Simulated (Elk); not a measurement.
# GaAs (F-43m): optical spectra by all-electron TDDFT kernels and BSE

Can a cheap TDDFT kernel stand in for the Bethe-Salpeter equation in GaAs (F-43m)?

Calculated with Elk 11.2.3 (patched build); PBE with a scissors shift, linear response and BSE, all-electron APW+lo.

## 1. The starting structure

It takes space group F-43m (No. 216, cubic). The conventional cell has a = 5.654 Å, b = 5.654 Å, c = 5.654 Å, α = 90.00°, β = 90.00°, γ = 90.00°. Ga has 4 As at 2.45 Å nearest. Nearest to As lie 4 Ga at 2.45 Å. Farther neighbours are not listed.

The cell and positions come from the Crystallography Open Database and are kept as given unless a step says otherwise.

## 2. Ground state

Input file elk.in:

```
tasks
  0

xctype
  20

rgkmax
  8.5

gmaxvr
  18.0

lmaxapw
  10

lmaxo
  8

nxlo
  2

lorbcnd
  .true.

autolinengy
  .true.

tshift
  .false.

ngridk
  6 6 6

swidth
  0.0005

maxscl
  80

sppath
  './'

avec
  0.0000000000 5.3419722954 5.3419722954
  5.3419722954 0.0000000000 5.3419722954
  5.3419722954 5.3419722954 0.0000000000

atoms
  2
  'Ga.in'
  1
  0.0000000000 0.0000000000 0.0000000000
  'As.in'
  1
  0.2500000000 0.2500000000 0.2500000000
```

Command:

```bash
$ OMP_NUM_THREADS=8 elk > log
```

Numbers of over 12 decimals in the logs are rounded to 6 here.

Output:

```text
┌─────────────────────────┐
│ Elk code version 11.2.3 │
└─────────────────────────┘

All units are atomic (Hartree, Bohr, etc.)

┌─────────────────────────────────────────────────┐
│ Ground-state run starting from atomic densities │
└─────────────────────────────────────────────────┘

Lattice vectors :
   0.000000000       5.341972295       5.341972295
   5.341972295       0.000000000       5.341972295
   5.341972295       5.341972295       0.000000000

Reciprocal lattice vectors :
 -0.5880960214      0.5880960214      0.5880960214
  0.5880960214     -0.5880960214      0.5880960214
  0.5880960214      0.5880960214     -0.5880960214

Unit cell volume      :    304.8841798
Brillouin zone volume :   0.8135883391

Muffin-tin inner radius fraction :   0.1000000000E-01

Nuclei treated as point charges

Species : 1 (Ga)
 parameters loaded from : Ga.in
 name : gallium
 nuclear charge    :   -31.00000000
 electronic charge :    31.00000000
 atomic mass :    127097.2539
 muffin-tin radius :    2.288141857
 number of radial points in muffin-tin :    993
 inner part over the whole radius :   0.9935058634E-02
 number on inner part of muffin-tin    :    701
 approximate nuclear radius :   0.7562051033E-04
 number of mesh points to nuclear radius :    340
 atomic positions (lattice), magnetic fields (Cartesian) :
  1 :   0.00000000  0.00000000  0.00000000    0.00000000  0.00000000  0.00000000

Species : 2 (As)
 parameters loaded from : As.in
 name : arsenic
 nuclear charge    :   -33.00000000
 electronic charge :    33.00000000
 atomic mass :    136573.7220
 muffin-tin radius :    2.288141857
 number of radial points in muffin-tin :    993
 inner part over the whole radius :   0.9844053869E-02
 number on inner part of muffin-tin    :    701
 approximate nuclear radius :   0.7712558785E-04
 number of mesh points to nuclear radius :    342
 atomic positions (lattice), magnetic fields (Cartesian) :
  1 :   0.25000000  0.25000000  0.25000000    0.00000000  0.00000000  0.00000000

Total number of atoms per unit cell :    2
Total muffin-tin volume :    100.3615690
 ratio of muffin-tin to unit cell volume :   0.3291793266

Spin treatment :
 spin-unpolarised

Number of Bravais lattice symmetries :   48
Number of crystal symmetries         :   24
Crystal has no inversion symmetry
Complex Hermitian eigensolver will be used

k-point grid :      6     6     6
k-point offset :    0.000000000       0.000000000       0.000000000
k-point set is reduced with full crystal symmetry group
Total number of k-points :       22

Muffin-tin radius times maximum |G+k| :    8.500000000
 using average radius
Maximum |G+k| for APW functions       :    3.714804645
Maximum (1/2)|G+k|²                   :    6.899886777
Maximum |G| for potential and density :    18.00000000
Constant for pseudocharge density :   10
 order of it for each species :   17  17
[...]
core electron kinetic       :      3978.7925124505
 Coulomb                     :     -8340.3310133914
 Coulomb potential           :     -6509.9037714618
 nuclear-nuclear             :     -516.65038847703
 electron-nuclear            :     -9148.0888267323
 Hartree                     :      1324.4082018179
 Madelung                    :     -5085.3791276605
 xc potential                :     -212.83807045301
 exchange                    :     -156.44624979905
 correlation                 :     -3.122958
 electron entropic           :    -0.10211180284027E-11
 total energy                :     -4205.6359953456

Difference between fixed linearisation and Fermi energies (dlefe) :  -0.1805419694

Density of states at Fermi energy :   0.1998537591E-06
 (states/Hartree/unit cell)

Estimated indirect band gap :   0.3182233936E-01
 from k-point 1 to k-point 1
Estimated direct band gap   :   0.3182233936E-01
 at k-point 1

Charges :
 core                        :    36.00000000
 valence                     :    28.00000000
 interstitial                :    3.205405011
 muffin-tins (core leakage)
  species : 1 (Ga)
   atom 1                    :    29.40289037     (  0.1401332392E-02)
  species : 2 (As)
   atom 1                    :    31.39170462     (  0.2839582204E-03)
 total in muffin-tins        :    60.79459499
 total calculated charge     :    63.99837352
 total charge                :    64.00000000
 error                       :   0.1626477679E-02

[... loops left out ...]

┌──────────────────┐
│ Loop number : 15 │
└──────────────────┘

Energies :
 Fermi                       :     0.190099
 sum of occupied eigenvalues :     -2422.1716210417
 electron kinetic            :      4294.6757685559
 core electron kinetic       :      3978.3860185099
 Coulomb                     :     -8340.3255248983
 Coulomb potential           :     -6509.2519542762
 nuclear-nuclear             :     -516.65038847703
 electron-nuclear            :     -9148.5407070067
 Hartree                     :      1324.8655705854
 Madelung                    :     -5085.6995477602
 xc potential                :     -207.59543532141
 exchange                    :     -156.47171291357
 correlation                 :     -3.124126
 electron entropic           :    -0.20661758923913E-11
 total energy                :     -4205.2455950501

Difference between fixed linearisation and Fermi energies (dlefe) :  -0.1830973719

Density of states at Fermi energy :   0.4131451687E-06
 (states/Hartree/unit cell)

Estimated indirect band gap :   0.1899397768E-01
 from k-point 1 to k-point 1
Estimated direct band gap   :   0.1899397768E-01
 at k-point 1

Charges :
 core                        :    36.00000000
 valence                     :    28.00000000
 interstitial                :    3.222421657
 muffin-tins (core leakage)
  species : 1 (Ga)
   atom 1                    :    29.49267280     (  0.1353788051E-02)
  species : 2 (As)
   atom 1                    :    31.28490554     (  0.2834230071E-03)
 total in muffin-tins        :    60.77757834
 total calculated charge     :    63.99842313
 total charge                :    64.00000000
 error                       :   0.1576874129E-02

┌──────────────────────────────┐
│ Self-consistent loop stopped │
└──────────────────────────────┘

Warning : core states of species 1 leak from the muffin-tin :   0.1353788051E-02

Warning : core states of species 2 leak from the muffin-tin :   0.2834230071E-03

Wrote STATE.OUT
```

The job ended after 12 s (8 threads of Arm Neoverse V1, shared host; peak memory 0.21 GiB).

Gap 0.52 eV, least direct gap 0.52 eV on this mesh.

## 3. TB09 potential

The TB09 potential is fitted to give wider gaps than a GGA at the cost of a density functional; the difference of the two least direct gaps sets the scissors shift.

Changes to elk.in since step 2:

```diff
@@ -4,3 +4,3 @@
 xctype
-  20
+  100 208 12
 
@@ -18,9 +18,3 @@
 
-nxlo
-  2
-
 lorbcnd
-  .true.
-
-autolinengy
   .true.
@@ -37,3 +31,12 @@
 maxscl
-  80
+  35
+
+mixtype
+  3
+
+epspot
+  1.e-5
+
+epsengy
+  1.0
```

Command:

```bash
$ OMP_NUM_THREADS=8 elk > log
```

Output:

```text
┌─────────────────────────┐
│ Elk code version 11.2.3 │
└─────────────────────────┘

All units are atomic (Hartree, Bohr, etc.)

┌─────────────────────────────────────────────────┐
│ Ground-state run starting from atomic densities │
└─────────────────────────────────────────────────┘

Lattice vectors :
   0.000000000       5.341972295       5.341972295
   5.341972295       0.000000000       5.341972295
   5.341972295       5.341972295       0.000000000

Reciprocal lattice vectors :
 -0.5880960214      0.5880960214      0.5880960214
[...]
species : 2 (As)
   atom 1                    :    31.33600932     (  0.2586494457E-03)
 total in muffin-tins        :    60.74814734
 total calculated charge     :    63.99861340
 total charge                :    64.00000000
 error                       :   0.1386595337E-02

Tran-Blaha '09 constant c :    1.230679923

┌──────────────────────────────┐
│ Self-consistent loop stopped │
└──────────────────────────────┘

Warning : core states of species 1 leak from the muffin-tin :   0.1203756601E-02

Warning : core states of species 2 leak from the muffin-tin :   0.2586494457E-03

Wrote STATE.OUT
[key lines of the parts left out:]
total energy                :     -4045.3742349120
```

Run time: 41 s. Hardware: 8 threads; peak memory 0.29 GiB.

Gap 1.71 eV, least direct gap 1.71 eV on this mesh. The potential's own target was not met, but the gap had settled. The shift taken is 1.190 eV.

## 4. Shifted mesh for spectra

Spectra converge faster on a mesh shifted off the symmetry points, so the states are solved again there.

Changes to elk.in since step 3:

```diff
@@ -4,3 +4,3 @@
 xctype
-  100 208 12
+  20
 
@@ -18,3 +18,9 @@
 
+nxlo
+  2
+
 lorbcnd
+  .true.
+
+autolinengy
   .true.
@@ -25,3 +31,3 @@
 ngridk
-  6 6 6
+  4 4 4
 
@@ -31,12 +37,9 @@
 maxscl
-  35
+  80
 
-mixtype
-  3
+vkloff
+  0.05 0.15 0.25
 
-epspot
-  1.e-5
-
-epsengy
-  1.0
+nempty
+  10
```

Command:

```bash
$ OMP_NUM_THREADS=8 elk > log
```

Output:

```text
┌─────────────────────────┐
│ Elk code version 11.2.3 │
└─────────────────────────┘

All units are atomic (Hartree, Bohr, etc.)

┌─────────────────────────────────────────────────┐
│ Ground-state run starting from atomic densities │
└─────────────────────────────────────────────────┘

Lattice vectors :
   0.000000000       5.341972295       5.341972295
   5.341972295       0.000000000       5.341972295
   5.341972295       5.341972295       0.000000000

Reciprocal lattice vectors :
 -0.5880960214      0.5880960214      0.5880960214
[...]
species : 1 (Ga)
   atom 1                    :    29.49272074     (  0.1353763133E-02)
  species : 2 (As)
   atom 1                    :    31.28962386     (  0.2835624622E-03)
 total in muffin-tins        :    60.78234460
 total calculated charge     :    63.99841869
 total charge                :    64.00000000
 error                       :   0.1581309196E-02

┌──────────────────────────────┐
│ Self-consistent loop stopped │
└──────────────────────────────┘

Warning : core states of species 1 leak from the muffin-tin :   0.1353763133E-02

Warning : core states of species 2 leak from the muffin-tin :   0.2835624622E-03

Wrote STATE.OUT
[key lines of the parts left out:]
total energy                :     -4205.2431184476
```

It took 25 s on 8 threads; peak memory 0.23 GiB; 2.8 min of CPU time.

Gap 1.19 eV, least direct gap 1.19 eV on this mesh.

## 5. Independent particles

The simplest spectrum: a sum over transitions, no local fields.

Changes to elk.in since step 4:

```diff
@@ -1,3 +1,4 @@
 tasks
-  0
+  120
+  121
 
@@ -33,8 +34,2 @@
 
-swidth
-  0.0005
-
-maxscl
-  80
-
 vkloff
@@ -44,2 +39,20 @@
   10
+
+swidth
+  0.00551
+
+scissor
+  0.04374
+
+gmaxrf
+  2.5
+
+wplot
+  214 100 0
+  0.0 0.3935
+
+optcomp
+  1 1
+  2 2
+  3 3
```

Command:

```bash
$ OMP_NUM_THREADS=8 elk > log
```

Output:

```text
┌─────────────────────────────────┐
│ Elk code version 11.2.3 started │
└─────────────────────────────────┘

Info(readinput): the functional depends on the density's gradient
 muffin-tin radial points multiplied by    2.00000
 (not where nrmtscf is given)

┌────────────────────┐
│ Current task : 120 │
└────────────────────┘
Info(checkmt): changed muffin-tin radius of species 1 (Ga) from   2.4000 to   2.2881
Info(checkmt): changed muffin-tin radius of species 2 (As) from   2.4000 to   2.2881

Info(genpmat): 1 of 64 k-points
Info(genpmat): 2 of 64 k-points
[... further progress lines ...]

Info(writepmat):
 momentum matrix elements written to file PMAT.OUT

┌────────────────────┐
│ Current task : 121 │
└────────────────────┘
Info(dielectric): 1 of 64 k-points
Info(dielectric): 5 of 64 k-points
[... further progress lines ...]

Info(dielectric):
 dielectric tensor written to EPSILON_ij.OUT
 optical conductivity written to SIGMA_ij.OUT
 for components
  i = 1, j = 1
  i = 2, j = 2
  i = 3, j = 3

┌──────────────────┐
│ Elk code stopped │
└──────────────────┘
```

The job ended after 1.5 s (8 threads; peak memory 0.15 GiB; 6.7 s of CPU time).

ε(0) = 14.61, tallest peak 41.1 at 5.45 eV.

## 6. RPA with local fields

Local fields come in through the Hartree kernel.

Changes to elk.in since step 5:

```diff
@@ -1,4 +1,3 @@
 tasks
-  120
-  121
+  320
 
@@ -47,3 +46,3 @@
 gmaxrf
-  2.5
+  1.5
 
@@ -57,2 +56,5 @@
   3 3
+
+fxctype
+  1
```

Command:

```bash
$ OMP_NUM_THREADS=8 elk > log
```

Output:

```text
┌─────────────────────────────────┐
│ Elk code version 11.2.3 started │
└─────────────────────────────────┘

Info(readinput): the functional depends on the density's gradient
 muffin-tin radial points multiplied by    2.00000
 (not where nrmtscf is given)

┌────────────────────┐
│ Current task : 320 │
└────────────────────┘
Info(checkmt): changed muffin-tin radius of species 1 (Ga) from   2.4000 to   2.2881
Info(checkmt): changed muffin-tin radius of species 2 (As) from   2.4000 to   2.2881
Info(tddftlr): 1 of 64 k-points
Info(tddftlr): 2 of 64 k-points
[... further progress lines ...]

Info(tddftlr):
 Dielectric tensor written to EPSILON_TDDFT_ij.OUT
 Inverse written to EPSINV_TDDFT_ij.OUT
 Macroscopic part written to EPSM_TDDFT_ij.OUT
 for components
  i = 1, j = 1
  i = 2, j = 2
  i = 3, j = 3

 Faraday angle parameters Δδ and Δβ written to FARADAY.OUT
 MOKE Kerr angle written to KERR_TDDFT.OUT
 Magnetic linear dichroism (MLD) spectrum written to MLD.OUT

 Note that the q-vector is zero and therefore the head of the
 tensor is a 3 × 3 matrix and the wings are 3 × ngrf matrices

┌──────────────────┐
│ Elk code stopped │
└──────────────────┘
```

Run time: 3.2 s. Hardware: 8 threads; peak memory 0.17 GiB.

ε(0) = 14.02, tallest peak 38.5 at 3.55 eV.

## 7. Bootstrap kernel

The bootstrap kernel is long-ranged and tied to the screening, and can bind an exciton.

Changes to elk.in since step 6:

```diff
@@ -58,3 +58,3 @@
 fxctype
-  1
+  210
```

Command:

```bash
$ OMP_NUM_THREADS=8 elk > log
```

Output:

```text
┌─────────────────────────────────┐
│ Elk code version 11.2.3 started │
└─────────────────────────────────┘

Info(readinput): the functional depends on the density's gradient
 muffin-tin radial points multiplied by    2.00000
 (not where nrmtscf is given)

┌────────────────────┐
│ Current task : 320 │
└────────────────────┘
Info(checkmt): changed muffin-tin radius of species 1 (Ga) from   2.4000 to   2.2881
Info(checkmt): changed muffin-tin radius of species 2 (As) from   2.4000 to   2.2881
Info(tddftlr): 1 of 64 k-points
Info(tddftlr): 2 of 64 k-points
[...]
Info(tddftlr): done 10 bootstrap iterations
 head of matrix v⁻¹⸍² f_xc v⁻¹⸍² :   0.6331407255E-01
  multiplied by -4π gives α :  -0.7956281008

Info(tddftlr):
 Dielectric tensor written to EPSILON_TDDFT_ij.OUT
 Inverse written to EPSINV_TDDFT_ij.OUT
 Macroscopic part written to EPSM_TDDFT_ij.OUT
 for components
  i = 1, j = 1
  i = 2, j = 2
  i = 3, j = 3

 Faraday angle parameters Δδ and Δβ written to FARADAY.OUT
 MOKE Kerr angle written to KERR_TDDFT.OUT
 Magnetic linear dichroism (MLD) spectrum written to MLD.OUT

 Note that the q-vector is zero and therefore the head of the
 tensor is a 3 × 3 matrix and the wings are 3 × ngrf matrices

┌──────────────────┐
│ Elk code stopped │
└──────────────────┘
```

The job ended after 3.2 s (8 threads; peak memory 0.17 GiB).

ε(0) = 14.89, tallest peak 42.4 at 3.50 eV.

## 8. Adiabatic LDA kernel

A local kernel lacks the 1/q² term that binds excitons in a solid.

Changes to elk.in since step 7:

```diff
@@ -58,3 +58,3 @@
 fxctype
-  210
+  3
```

Command:

```bash
$ OMP_NUM_THREADS=8 elk > log
```

Output:

```text
┌─────────────────────────────────┐
│ Elk code version 11.2.3 started │
└─────────────────────────────────┘

Info(readinput): the functional depends on the density's gradient
 muffin-tin radial points multiplied by    2.00000
 (not where nrmtscf is given)

┌────────────────────┐
│ Current task : 320 │
└────────────────────┘
Info(checkmt): changed muffin-tin radius of species 1 (Ga) from   2.4000 to   2.2881
Info(checkmt): changed muffin-tin radius of species 2 (As) from   2.4000 to   2.2881
Info(tddftlr): 1 of 64 k-points
Info(tddftlr): 2 of 64 k-points
[... further progress lines ...]

Info(tddftlr):
 Dielectric tensor written to EPSILON_TDDFT_ij.OUT
 Inverse written to EPSINV_TDDFT_ij.OUT
 Macroscopic part written to EPSM_TDDFT_ij.OUT
 for components
  i = 1, j = 1
  i = 2, j = 2
  i = 3, j = 3

 Faraday angle parameters Δδ and Δβ written to FARADAY.OUT
 MOKE Kerr angle written to KERR_TDDFT.OUT
 Magnetic linear dichroism (MLD) spectrum written to MLD.OUT

 Note that the q-vector is zero and therefore the head of the
 tensor is a 3 × 3 matrix and the wings are 3 × ngrf matrices

┌──────────────────┐
│ Elk code stopped │
└──────────────────┘
```

It took 4.9 s on 8 threads; peak memory 0.17 GiB; 22 s of CPU time.

ε(0) = 14.18, tallest peak 38.3 at 3.55 eV.

## 9. Inverse dielectric matrix

The static inverse dielectric matrix screens the electron-hole attraction in the next steps.

Changes to elk.in since step 8:

```diff
@@ -1,3 +1,3 @@
 tasks
-  320
+  180
 
@@ -46,3 +46,3 @@
 gmaxrf
-  1.5
+  2.5
 
@@ -56,5 +56,2 @@
   3 3
-
-fxctype
-  3
```

Command:

```bash
$ OMP_NUM_THREADS=8 elk > log
```

Output:

```text
┌─────────────────────────────────┐
│ Elk code version 11.2.3 started │
└─────────────────────────────────┘

Info(readinput): the functional depends on the density's gradient
 muffin-tin radial points multiplied by    2.00000
 (not where nrmtscf is given)

┌────────────────────┐
│ Current task : 180 │
└────────────────────┘
Info(checkmt): changed muffin-tin radius of species 1 (Ga) from   2.4000 to   2.2881
Info(checkmt): changed muffin-tin radius of species 2 (As) from   2.4000 to   2.2881

Info(epsinv): 1 of 10 q-points
Info(epsinv): 2 of 10 q-points
[... further progress lines ...]

Info(writeepsinv):
 inverse RPA dielectric function, ϵ⁻¹(G,G',q,w), written to EPSINV.OUT

┌──────────────────┐
│ Elk code stopped │
└──────────────────┘
```

The job ended after 50 s (8 threads; peak memory 0.17 GiB).

## 10. BSE

Light makes an electron and a hole together. The Bethe-Salpeter equation adds their screened attraction and their exchange, in a window of bands around the gap.

Changes to elk.in since step 9:

```diff
@@ -1,3 +1,5 @@
 tasks
-  180
+  185
+  186
+  187
 
@@ -57,2 +59,8 @@
 
+nvbse
+  3
+
+ncbse
+  3
+
 sppath
```

Command:

```bash
$ OMP_NUM_THREADS=8 elk > log
```

Output:

```text
┌─────────────────────────────────┐
│ Elk code version 11.2.3 started │
└─────────────────────────────────┘

Info(readinput): the functional depends on the density's gradient
 muffin-tin radial points multiplied by    2.00000
 (not where nrmtscf is given)

┌────────────────────┐
│ Current task : 185 │
└────────────────────┘
Info(checkmt): changed muffin-tin radius of species 1 (Ga) from   2.4000 to   2.2881
Info(checkmt): changed muffin-tin radius of species 2 (As) from   2.4000 to   2.2881

Info(writehmlbse): setting up BSE Hamiltonian matrix
Info(hmlxbse): 1 of 64 k-points
Info(hmlxbse): 5 of 64 k-points
[... further progress lines ...]

Info(writehmlbse): BSE Hamiltonian matrix written to HMLBSE.OUT

┌────────────────────┐
│ Current task : 186 │
└────────────────────┘
Info(writeevbse): diagonalising the BSE Hamiltonian matrix

Info(writeevbse):
 BSE eigenvectors and eigenvalues written to EVBSE.OUT
 BSE eigenvalues written to EIGVAL_BSE.OUT

┌────────────────────┐
│ Current task : 187 │
└────────────────────┘

Info(dielectric_bse):
 dielectric tensor written to EPSILON_BSE_ij.OUT
 for components
  i = 1, j = 1
  i = 2, j = 2
  i = 3, j = 3

┌──────────────────┐
│ Elk code stopped │
└──────────────────┘
```

Run time: 24 s. Hardware: 8 threads; peak memory 0.18 GiB.

ε(0) = 16.08, tallest peak 48.6 at 3.25 eV; lowest state 2.196 eV.

The ε₂, BSE has structure finer than the step of the table below, so its rows give means over 0.5 eV, whole bins alone (the curve runs from 0 to 10.7 eV). Peaks (eV: height): 2.20: 21.4, 3.25: 48.6, 4.80: 32.7.

Broadening 0.15 eV; scissors 1.19 eV from TB09; shifted mesh; transition window only; mean of xx, yy and zz. Limits: finite bands, cutoff and mesh; coarse k mesh; exciton not shown settled in the k mesh. The ε₂, BSE by photon energy; means over each step:

```tsv
photon energy (eV)	ε₂, BSE
0.5	0.226
1.0	0.573
1.5	1.51
2.0	10.2
2.5	10.2
3.0	25.8
3.5	30.7
4.0	8.63
4.5	15.1
5.0	30.7
5.5	15.1
6.0	6.25
6.5	5.56
7.0	5.20
7.5	2.41
8.0	2.31
8.5	2.13
9.0	2.18
9.5	2.07
10.0	1.40
```

[end of part 1 of 2]

[Paths, hosts, dates, memory and timing lines, banners, echoed tables and standing remarks are left out of the program output.]

[Logs are printed without paths, hosts, clocks, repeated set-up lines and the standing remarks that a program may print on its own settings, such as how far it seeks lower states.]

[Runs of the session that timed out or met a known fault of the program may be left out.]

[Hosts, paths, dates, database ids (printed as entryN), source tags and the programs' standing remarks are cut or masked in the printed files.]
